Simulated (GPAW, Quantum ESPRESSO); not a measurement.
Consider Be (Im-3m).

```cif
data_structure
_symmetry_space_group_name_H-M 'P 1'
_symmetry_Int_Tables_number 1
_cell_length_a 2.1705
_cell_length_b 2.1705
_cell_length_c 2.1705
_cell_angle_alpha 109.471
_cell_angle_beta 109.471
_cell_angle_gamma 109.471
_cell_volume 7.87
loop_
_atom_site_label
_atom_site_type_symbol
_atom_site_fract_x
_atom_site_fract_y
_atom_site_fract_z
_atom_site_occupancy
Be1 Be 0.00000 0.00000 0.00000 1
```

Absorber: atom 1, with 8 Be at 2.17 Å and 6 Be at 2.51 Å (cube and octahedron, as in bcc, site symmetry m-3m). Method: Quantum ESPRESSO XSpectra, LDA, excited-electron core hole (neutral cell), 27-atom cell with 6.5 Å between holes, 6×6×6 k points, dipole transitions, Lorentzian half width 0.3 eV up to 4 eV, rising linearly to 2.5 eV at 25 eV.

This is not the structure that Be takes at ambient pressure and room temperature (hexagonal, No. 194); it is a model or a phase of other conditions.

**Question.** Predict the near-edge structure at the Be K edge.

Main maxima up to 24 eV above the zero (height): 0.5 eV (1.21), 1.2 eV (1.01), 2.1 eV (0.88), 3.3 eV (1.19), 4.6 eV (1.51) and 10.6 eV (1.41). A K edge sees empty p states on the absorber. The total-energy difference is 115.03 eV. One term is added: -4.44 eV, since the hole is spin-paired here and a spin-polarised one costs that much less in the free atom (computed apart). The photon energy is then 110.59 eV. The tabulated edge of the element is 111.5 eV. The functional leaves an error in such absolute values: in the free atom LDA prices this hole 1.6 eV below PBE (computed apart), and PBE is itself good to a few eV.

The Be K spectrum (energy from the energy zero of the input (xe0, at the border of filled and empty states); intensity scaled to a mean of 1 over the first 20 eV; the points at xe0, where the cut of filled states can leave a spike, are interpolated):

```
E (eV)  intensity
 -2.00       0.05
 -1.25       0.09
 -0.50       0.23
  0.25       0.94
  1.00       0.99
  1.75       0.87
  2.50       0.78
  3.25       1.17
  4.00       1.37
  4.75       1.49
  5.50       1.25
  6.25       1.13
  7.00       1.11
  7.75       1.16
  8.50       1.19
  9.25       1.23
 10.00       1.35
 10.75       1.40
 11.50       1.26
 12.25       1.10
 13.00       1.00
 13.75       0.98
 14.50       0.95
 15.25       0.88
 16.00       0.76
 16.75       0.64
 17.50       0.54
 18.25       0.47
 19.00       0.43
 19.75       0.41
 20.50       0.41
 21.25       0.42
 22.00       0.45
 22.75       0.49
 23.50       0.53
 24.25       0.57
 25.00       0.60
 25.75       0.61
 26.50       0.61
 27.25       0.61
 28.00       0.59
 28.75       0.58
 29.50       0.57
 30.25       0.57
 31.00       0.57
 31.75       0.58
```

The structure is a computed Materials Project entry and may be a hypothetical form.

Wall times of the underlying runs (LDA, Be, cutoff 40 Ry), on shared hosts:

| program | run | atoms | k-mesh | core hole | hardware | wall time |
| --- | --- | --- | --- | --- | --- | --- |
| Quantum ESPRESSO's pw.x | SCF | 1 | 15×15×15 | – | 8 MPI ranks of Intel Xeon 6975P-C (Granite Rapids) | 1.5 s |
| Quantum ESPRESSO's pw.x | SCF | 27 | 5×5×5 | XCH | 8 MPI ranks of Intel Xeon 6975P-C (Granite Rapids) | 24 s |
| Quantum ESPRESSO's xspectra.x | a stored spectrum broadened anew | 27 | 6×6×6 | XCH | 1 thread of Intel Xeon 6975P-C (Granite Rapids) | 2.5 s |

Each time is that of one step. Some steps read the files of earlier runs, which need not all be listed here.

[Banner, clock and machine lines of the logs are left out without a mark of their own.]

[Logs are printed without paths, hosts, clocks, repeated set-up lines and the standing remarks that a program may print on its own settings, such as how far it seeks lower states.]

[Hosts, paths, dates, database ids (printed as entryN), source tags and the programs' standing remarks are cut or masked in the printed files.]

[Lists of maxima count a maximum above −3 eV only where it reaches 4 % of the highest in the window and stands out from its surroundings by 2 % of it (1.5 % where it reaches 55 %); shoulders and weaker maxima are passed over, and of the rest the first, up to two pre-edge ones and the few strongest are named.]

[This study's Quantum ESPRESSO runs used version 7.5.]
